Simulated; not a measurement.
**ScOF (P2_1/c):H_i (+1), local modes and isotope shifts**

Which modes are local to H_i in ScOF (P2_1/c), and how do they shift with mass?

Program: an electronic-structure code. Level of theory: plane-wave PAW DFT, r2SCAN; finite-displacement force constants among the atoms nearest to a defect, the others at rest. Results are calculated unless marked as measured.

## (1) The starting structure

The cell holds 49 atoms: 16 Sc, 16 O, 16 F and 1 H. Cell: a = 9.479 Å, b = 8.448 Å, c = 9.479 Å, α = 109.8°, β = 114.3°, γ = 108.8°. It derives from ScOF (space group P2_1/c). Nearest the centre at fractional (0.500, 0.426, 0.547): H49 at 0.68 Å, O32 at 0.94 Å, Sc1 at 1.63 Å, O21 at 2.03 Å, F43 at 2.07 Å, O17 at 2.08 Å, Sc12 at 2.33 Å, Sc7 at 2.34 Å. The cell carries charge +1.

The cell's shortest repeat is 8.4 Å.

## (2) Vibrational modes, charge +1

Displacing only the atoms next to the defect is far cheaper than the whole cell and serves for modes that stay there; each atom costs up to six self-consistent solves.

The 5 atoms nearest to the defect's light atom are displaced in turn, the others stay at rest.

phon.qp1/input.yaml

```yaml
crystal:
  lattice:
    - [-6.06406845, 5.14493176, 5.15802667]
    - [4.2741827, -5.14493176, 5.16083911]
    - [6.06406845, 5.14493176, -5.15802667]
  atoms:
    - { symbol: Sc, position: [0.36611328951, 0.49086420154, 0.57883391411] }
    - { symbol: Sc, position: [0.37701467591, 0.99037666985, 0.08345455976] }
    - { symbol: Sc, position: [0.88073049093, 0.49319396931, 0.08782556189] }
    - { symbol: Sc, position: [0.88332319461, 0.99641381616, 0.5834766795] }
    - { symbol: Sc, position: [0.09016948779, 0.2598816445, 0.13848605012] }
    - { symbol: Sc, position: [0.09211814447, 0.76408397542, 0.64121455533] }
    - { symbol: Sc, position: [0.59283171578, 0.24046506426, 0.65314486856] }
    - { symbol: Sc, position: [0.59076451611, 0.76295282089, 0.13734522385] }
    - { symbol: Sc, position: [0.11974902145, 0.01258368089, 0.41714396012] }
    - { symbol: Sc, position: [0.11747014362, 0.51035443705, 0.91811914363] }
    - { symbol: Sc, position: [0.61720560825, 0.00680905571, 0.91981427688] }
    - { symbol: Sc, position: [0.62585257047, 0.52499729352, 0.40319532138] }
    - { symbol: Sc, position: [0.403750247, 0.24189991799, 0.85999970661] }
    - { symbol: Sc, position: [0.40252264854, 0.7368572489, 0.35735431724] }
    - { symbol: Sc, position: [0.90415232468, 0.24097849428, 0.35941773295] }
    - { symbol: Sc, position: [0.91228471495, 0.74354888299, 0.86276866319] }
    - { symbol: O, position: [0.38358696024, 0.28136256722, 0.64544746429] }
    - { symbol: O, position: [0.37600668677, 0.77894099296, 0.14497138416] }
    - { symbol: O, position: [0.87798862309, 0.27710241257, 0.14524999924] }
    - { symbol: O, position: [0.8781070611, 0.78206374822, 0.64469319922] }
    - { symbol: O, position: [0.36808708713, 0.47183195472, 0.34942772417] }
    - { symbol: O, position: [0.3636243269, 0.97186876866, 0.85243841964] }
    - { symbol: O, position: [0.86003298611, 0.4714531114, 0.85016469434] }
    - { symbol: O, position: [0.86689081581, 0.97419961659, 0.34968466127] }
    - { symbol: O, position: [0.12030330427, 0.22603461969, 0.35666513771] }
    - { symbol: O, position: [0.11664750182, 0.72142154256, 0.85449006248] }
    - { symbol: O, position: [0.61894068572, 0.22005654396, 0.8614912339] }
    - { symbol: O, position: [0.62043149388, 0.72789780191, 0.35101494163] }
    - { symbol: O, position: [0.13327723954, 0.03239587473, 0.64883162881] }
    - { symbol: O, position: [0.12981202666, 0.52827210859, 0.14879612301] }
    - { symbol: O, position: [0.62975114961, 0.02979923304, 0.15002889203] }
    - { symbol: O, position: [0.62532287312, 0.52805856617, 0.63857000387] }
    - { symbol: F, position: [0.48716535675, 0.2999969698, 0.13169892597] }
    - { symbol: F, position: [0.48210233356, 0.79583434463, 0.6323605749] }
    - { symbol: F, position: [0.98364737456, 0.3004029946, 0.63276424614] }
    - { symbol: F, position: [0.99339097646, 0.80224591538, 0.1353652548] }
    - { symbol: F, position: [0.33141898503, 0.45223678572, 0.93847057733] }
    - { symbol: F, position: [0.33272495135, 0.94608141481, 0.44530739627] }
    - { symbol: F, position: [0.82962061727, 0.45242898969, 0.43610544184] }
    - { symbol: F, position: [0.83042360928, 0.94599894254, 0.93713438353] }
    - { symbol: F, position: [0.01078922823, 0.20277652309, 0.86714472262] }
    - { symbol: F, position: [0.00734730012, 0.702263118, 0.36752399112] }
    - { symbol: F, position: [0.50730930181, 0.20337307754, 0.37437614885] }
    - { symbol: F, position: [0.50870339181, 0.69973683298, 0.86529177379] }
    - { symbol: F, position: [0.16361006269, 0.04903858667, 0.05964314103] }
    - { symbol: F, position: [0.16089038324, 0.55013280611, 0.56116907559] }
    - { symbol: F, position: [0.66495358286, 0.04302985244, 0.56531553262] }
    - { symbol: F, position: [0.66464357102, 0.5508386593, 0.06089721037] }
    - { symbol: H, position: [0.55099943686, 0.39347373642, 0.52765818819] }
  host:
    repeats: [1, 1, 1]
    atoms:
      - { symbol: Sc, position: [0.38010916, 0.48977511, 0.58218967] }
      - { symbol: Sc, position: [0.38010916, 0.98977511, 0.08218967] }
      # ... 46 more atoms of the perfect host
total_charge: 1
basis:
  ecutwfc: 500
  xc_grid: 2
hamiltonian:
  xc: r2scan
kpoints:
  mp_grid: { grid: [1, 1, 1] }
scf:
  occupations: { method: fermi_dirac, width: 0.01 }
  max_iter: 60
output: {}
checkpoint:
  read: "../qp1.relax_smeared.run"
  write: "../phon.qp1.run"
  compress: false
  write_wavefunctions: false
  write_every: 100000
phonons:
  supercell: [1, 1, 1]
  displaced_sites: [6, 11, 31, 42, 48]
```

Run with:

```
$ dft run input.yaml --threads 4 --pin off --max-ram 7536MiB --backend cpu --events-out ev --progress --plain --runs-dir out
```

Numbers of over 12 decimals in the logs are rounded to 6 here.

Log:

```text
[... repeated set-up lines and file paths are left out, and long positions are rounded to six places ...]
Warning: basis.xc_grid 2: finite-displacement phonons take 5 at the least, and a number is run as typed, so the frequencies can be off [figures from the program's tests cut]
Engine: dft, x86_64-unknown-linux-gnu
Pseudopotentials: kind: paw
Pseudopotential: Sc, paw, valence charge 11, recommended cutoff 500 eV (meta_gga), Sc.paw
Pseudopotential: O, paw, valence charge 6, recommended cutoff 500 eV (meta_gga), O.paw
Pseudopotential: F, paw, valence charge 7, recommended cutoff 500 eV (meta_gga), F.paw
Pseudopotential: H, paw, valence charge 1, recommended cutoff 500 eV (meta_gga), H.paw
Functional definition: r2SCAN
  parameter k0 = 0.174
  parameter k1 = 0.065
  parameter a1 = 4.9479
  exchange = r2scan_x(k0 = k0, k1 = k1, a1 = a1)
  correlation = r2scan_c
Crystal: 49 atoms, lattice volume = 548.882 Å³
Basis set: ecut = 500 eV, 13947 PW (Γ), exchange–correlation on 144×128×144 points (8 copies of the dense FFT grid, shifted against one another)
Bands: 241, of which v1, the nominal top of the filled ones, is band 192 counted from 1 (191 counted from 0)
Symmetry: 1 space group operations
k-points: 1
Non-local potential: Sc, projectors of the file, l = 0: 3, l = 1: 2, l = 2: 3, l = 3: 1
Non-local potential: O, projectors of the file, l = 0: 2, l = 1: 2, l = 2: 1
Non-local potential: F, projectors of the file, l = 0: 2, l = 1: 2, l = 2: 1
Non-local potential: H, projectors of the file, l = 0: 2, l = 1: 1
PAW form: soft (Blöchl's): semilocal exchange-correlation on the pseudo side does not see the compensation charge
PAW frozen core: Sc, regenerated for the run's functional (the file was generated under x = pbe(κ = 0.804, μ = 0.219515), c = pbe(β = 0.066725))
PAW frozen core: O, regenerated for the run's functional (the file was generated under x = pbe(κ = 0.804, μ = 0.219515), c = pbe(β = 0.066725))
PAW frozen core: F, regenerated for the run's functional (the file was generated under x = pbe(κ = 0.804, μ = 0.219515), c = pbe(β = 0.066725))
PAW one-centre angular grid: Sc, 590 points (default); XC on 160 Gauss nodes
PAW one-centre angular grid: O, 302 points (default); XC on 160 Gauss nodes
PAW one-centre angular grid: F, 302 points (default); XC on 160 Gauss nodes
PAW one-centre angular grid: H, 302 points (default); XC on 160 Gauss nodes
Initial density: read from a saved state, or passed on in memory by an earlier SCF of this step, an earlier step, the calling program or the single point that the run made first
Initial wavefunctions: those read from a saved state, or passed on in memory by an earlier step or the calling program
Functional: x = r2scan, c = r2scan; τ floored in thin density (d = 2e-4 eV/Å³)
iter 1 solved again at ethr=3.61e-12 eV; its pass at ethr=3.10e-3 eV (dr2=1.39e-8 eV) is discarded
SCF iter   1: F=—  HF=-56435.087883 eV  |F-HF|=—  |Δ(HF+E_count)|=         —  Δρ=1.87e-6  dr2=1.39e-8  dr2_τ=2.67e-9  ethr=3.61e-12  ⟨swp⟩=5.0  Hψ=697  notcnv=0
preconditioner: auto → Resta (q_TF=auto, 2.571 Å⁻¹)  ε∞=3.5  [insulator: Δε(μ)=5.167 eV  Ē_g=18.685 eV  σ=0.010 eV  W_gap=1.00  n_scr=158 (ndim 8)  ℏωp=29.7 eV  f_vac=0.069  D(μ)=0.00/eV (n_scr^D=0)  ε∞_Penn≈3.5]
SCF iter   2: F=—  HF=-56435.087883 eV  |F-HF|=—  |Δ(HF+E_count)|=   2.92e-9  Δρ=1.11e-6  dr2=5.38e-9  dr2_τ=6.61e-10  ethr=3.61e-12  ⟨swp⟩=2.0  Hψ=345  notcnv=0
SCF iter   3: F=—  HF=-56435.087883 eV  |F-HF|=—  |Δ(HF+E_count)|=   2.61e-9  Δρ=6.27e-7  dr2=1.88e-9  dr2_τ=3.97e-10  ethr=1.40e-12  ⟨swp⟩=2.0  Hψ=430  notcnv=0
SCF iter   4: F=-56435.087883 eV  HF=-56435.087883 eV  |F-HF|=5.09e-11  |Δ(HF+E_count)|=  1.75e-10  Δρ=9.85e-8  dr2=3.68e-11  dr2_τ=5.53e-11  ethr=1.00e-12  ⟨swp⟩=4.0  Hψ=901  notcnv=0
SCF 1 converged in 4 iterations: F = -56435.087883 eV  dr2 = 3.68e-11
[...]
SCF 8 converged in 5 iterations: F = -56435.087871 eV  dr2 = 7.50e-13
[...]
SCF 9 converged in 9 iterations: F = -56435.087806 eV  dr2 = 9.00e-13
[...]
SCF 10 converged in 4 iterations: F = -56435.087800 eV  dr2 = 3.08e-12
[...]
SCF 11 converged in 8 iterations: F = -56435.087862 eV  dr2 = 1.72e-12
[...]
SCF 12 converged in 4 iterations: F = -56435.087861 eV  dr2 = 2.59e-12
[...]
SCF 13 converged in 8 iterations: F = -56435.087838 eV  dr2 = 5.07e-12
[...]
SCF 14 converged in 4 iterations: F = -56435.087831 eV  dr2 = 2.39e-12
[...]
SCF 28 converged in 4 iterations: F = -56435.087828 eV  dr2 = 5.27e-12
[...]
SCF 29 converged in 9 iterations: F = -56435.087825 eV  dr2 = 9.48e-13
[...]
SCF 30 converged in 5 iterations: F = -56435.087827 eV  dr2 = 2.58e-12
[...]
SCF 31 converged in 9 iterations: F = -56435.087823 eV  dr2 = 8.92e-13
[...]
SCF 32 converged in 4 iterations: F = -56435.087826 eV  dr2 = 5.17e-12
SCF converged after 2 iterations
Free energy (F): -56435.087883 eV
Harris-Foulkes:  -56435.087883 eV  (|F-HF|=0.00e0)
Internal energy: -56435.087883 eV  (E = F + TS)
E sigma→0 (E₀):  -56435.087883 eV
Fermi energy:    9.679342 eV
--- Per-component energies (eV) ---
  E_band       = -3240.045384
  E_kinetic    = 10402.225718
  E_local      = -26306.512190  (includes V_loc(G=0)·N_el)
  E_nonlocal   = 3148.782632
  E_hartree    = 9308.795145
  E_xc         = -4100.855778
  E_vxc        = -5893.549822  (∫ρ·V_xc dr)
  E_paw        = -21209.655420  (= ΣΔE_a)
  E_vpaw       = -3605.739795  (= ΣTr[D̂ρ^β])
  E_aug_tail   = 0.032384  (compensation charges beyond the density's cutoff)
  E_vtau       = 397.125357  (kinetic-family band-sum trace: ∫τ·v_τ [+ j·A + Jᵃ·Aᵃ] dr)
  E_ewald      = -27673.071185
  E_core_change = -4.829189  (= ΣΔE_core)
  E_smearing   = -0.000000  (= −TS)
  E_closure    = -0.000000  (closes the sum)
  E_deformation_potential = 17.664625  (in the stress; not in F)
  Σ components = -56435.087883   (vs F -56435.087883, Δ=0.00e0)
--- Forces (eV/Å), atoms counted from 1 ---
  atom   1  Sc    -0.00049097     0.00033815     0.00044599
  atom   2  Sc     0.00011883    -0.00044910    -0.00021237
  [... 4 atoms left out ...]
  atom   7  Sc    -0.00098643     0.00009482    -0.00039136
  [... 4 atoms left out ...]
  atom  12  Sc     0.00019390    -0.00035931    -0.00062054
  [... 4 atoms left out ...]
  atom  17  O     -0.00016411    -0.00014551     0.00022742
  [... 3 atoms left out ...]
  atom  21  O     -0.00014740    -0.00019341     0.00006158
  [... 3 atoms left out ...]
  atom  25  O      0.00009871     0.00022675     0.00005478
  [... 6 atoms left out ...]
  atom  32  O     -0.00112988    -0.00137693    -0.00181593
  [... 1 atom left out ...]
  atom  34  F     -0.00001027     0.00016313     0.00032306
  [... 8 atoms left out ...]
  atom  43  F      0.00008519    -0.00078604    -0.00031935
  [... 5 atoms left out ...]
  atom  49  H      0.00124677     0.00001996     0.00137575
  max |Σ_I F_I| component: 9.18e-4 eV/Å
--- Band table (eV) ---
  k-point 0: bands = ["-42.2233", "-42.1487", "-42.1255", "-42.1002", [... 233 left out ...] "14.0806", "14.1022", "14.1503", "14.1863"]
--- Phonons: 30 displaced members + reference (amplitude 0.0025 Å, Σ member SCF iterations 194) ---
  symmetry images taken by strict's conditions (phonons.symmetry_images: auto; settled by no image being taken that strict refuses)
  force constants formed among 5 of 49 sites (Sc 6, Sc 11, O 31, F 42, H 48); the other 44 at rest. The modes move the named sites alone.
  the frequencies, the zero-point energy and the sums are of the block with the acoustic sum rule laid on its rows. Row sums over every site: 2.4e-2 eV/Å² at the most
  transpose residual: 4.3e-4 eV/Å²
  largest component of a force at the reference: 1.8e-3 eV/Å on a named site, 1.5e-3 eV/Å on a site at rest
  frequencies among the named sites at Γ of the cell (cm⁻¹): 186.75 200.64 246.72 277.83 298.67 304.84 316.35 343.67 357.95 388.84 439.87 484.07 819.39 1476.17 3314.56
  unstable modes among the named sites: 0
  frequencies as built, with no sum rule (cm⁻¹): 186.90 200.73 246.72 277.85 298.60 304.85 316.45 343.66 357.77 388.94 439.98 484.09 819.39 1476.18 3314.53
  zero-point energy: 0.586218 eV/cell   skipped modes (ω ≤ 0): 0
  not written: the harmonic force-constant file, the file of eigenvectors (these modes' are written with the force constants), the density of states and the dispersion, which are of every site
```

Elapsed: 2 min, on 4 threads of Intel Xeon Platinum 8488C (Sapphire Rapids), shared host; peak memory 1.2 GiB.

Frequencies (cm⁻¹): 187, 201, 247, 278, 299, 305, 316, 344, 358, 389, 440, 484, 819, 1476, 3315.

The highest modes, neighbours within 0.3 cm⁻¹ together, with the atoms that hold the largest share of the mass-weighted motion:

| mode (cm⁻¹) | modes | mostly on | share |
| --- | --- | --- | --- |
| 3315 | 1 | H49 | 0.94 |
| 1476 | 1 | H49 | 0.98 |
| 819 | 1 | H49 | 0.88 |
| 484 | 1 | O32 | 0.71 |
| 440 | 1 | O32 | 0.54 |
| 389 | 1 | O32 | 0.79 |
| 358 | 1 | 2 Sc atoms | 0.88 |
| 344 | 1 | Sc7 | 0.77 |
| 316 | 1 | 2 Sc atoms | 0.85 |
| 305 | 1 | 2 Sc atoms | 0.96 |
| 299 | 1 | 2 Sc atoms | 0.92 |
| 278 | 1 | 2 Sc atoms | 0.67 |

Displacements in the mode at 3315 cm⁻¹, the longest set to 1:

| atom | x | y | z |
| --- | --- | --- | --- |
| H49 | 0.80 | 0.25 | 0.54 |
| O32 | -0.05 | -0.02 | -0.03 |

The same force constants with one atom's mass changed (harmonic; one of equivalent atoms and modes; a selection: the three modes with most weight on each atom were tried, and rows pass where the shift fits the atom's share). 0.113 u is the muon, whose zero-point motion makes the harmonic value poor.

| atom | mass (u) | new mass (u) | mode (cm⁻¹) | with the new mass (cm⁻¹) | old over new |
| --- | --- | --- | --- | --- | --- |
| H49 | 1.008 | 0.113 | 3315 | 9599 | 0.345 |
| H49 | 1.008 | 0.113 | 1476 | 4371 | 0.338 |
| H49 | 1.008 | 2.014 | 3315 | 2420 | 1.370 |
| H49 | 1.008 | 2.014 | 1476 | 1053 | 1.402 |
| H49 | 1.008 | 2.014 | 819 | 624 | 1.312 |
| H49 | 1.008 | 3.016 | 3315 | 2038 | 1.626 |
| H49 | 1.008 | 3.016 | 1476 | 868 | 1.701 |
| O32 | 15.999 | 17.999 | 484 | 465 | 1.040 |
| O32 | 15.999 | 17.999 | 440 | 426 | 1.033 |
| O32 | 15.999 | 17.999 | 389 | 372 | 1.044 |

## (3) What came out

| Quantity | Value |
| --- | --- |
| atoms displaced | 5 |
| highest modes | 3315, 1476, 819, 484 cm⁻¹ |
| highest mode lies on | H49, share 0.94 |

**Reading.** The highest mode among the displaced atoms lies at 3315 cm⁻¹, with a share of 0.94 on H49. More than 3 % above the host's highest zone-centre mode (708 cm⁻¹, from a linear-response run of the host's unit cell, which may be at another functional or a lower cutoff, so it is good to some per cent) lie 3315 cm⁻¹ (H49), 1476 cm⁻¹ (H49), 819 cm⁻¹ (H49). A mode above the host's spectrum can't spread into the crystal, and holding atoms can only lower the highest mode, so that one is local unless the host has higher modes off the zone centre. In the relaxed cell the nearest neighbours of H49 are O32 at 0.98 Å, F43 at 1.53 Å and Sc12 at 2.05 Å. Deuterium moves the 3315 cm⁻¹ mode to 2420 cm⁻¹, a ratio of 1.370 against √2 = 1.414 for a hydrogen on a fixed wall. These values are harmonic: anharmonicity lowers a free stretch of hydrogen by some per cent, and for hydrogen in a short hydrogen bond or a bridge it is much larger. Limits: harmonic modes at zero temperature, the far atoms held, one cell of 49 atoms sampled at the zone centre, and r2SCAN's own bond lengths, which move frequencies by a few per cent. The run warns that the grid of the exchange–correlation energy is coarse for finite displacements.

[Logs are printed without paths, hosts, clocks, repeated set-up lines and the standing remarks that a program may print on its own settings, such as how far it seeks lower states.]

[Hosts, paths, dates, database ids (printed as entryN), source tags and the programs' standing remarks are cut or masked in the printed files.]

[For some hosts the program warned that the k-mesh of the response run may be too coarse for force constants and the static dielectric constant; such warnings are not shown here.]
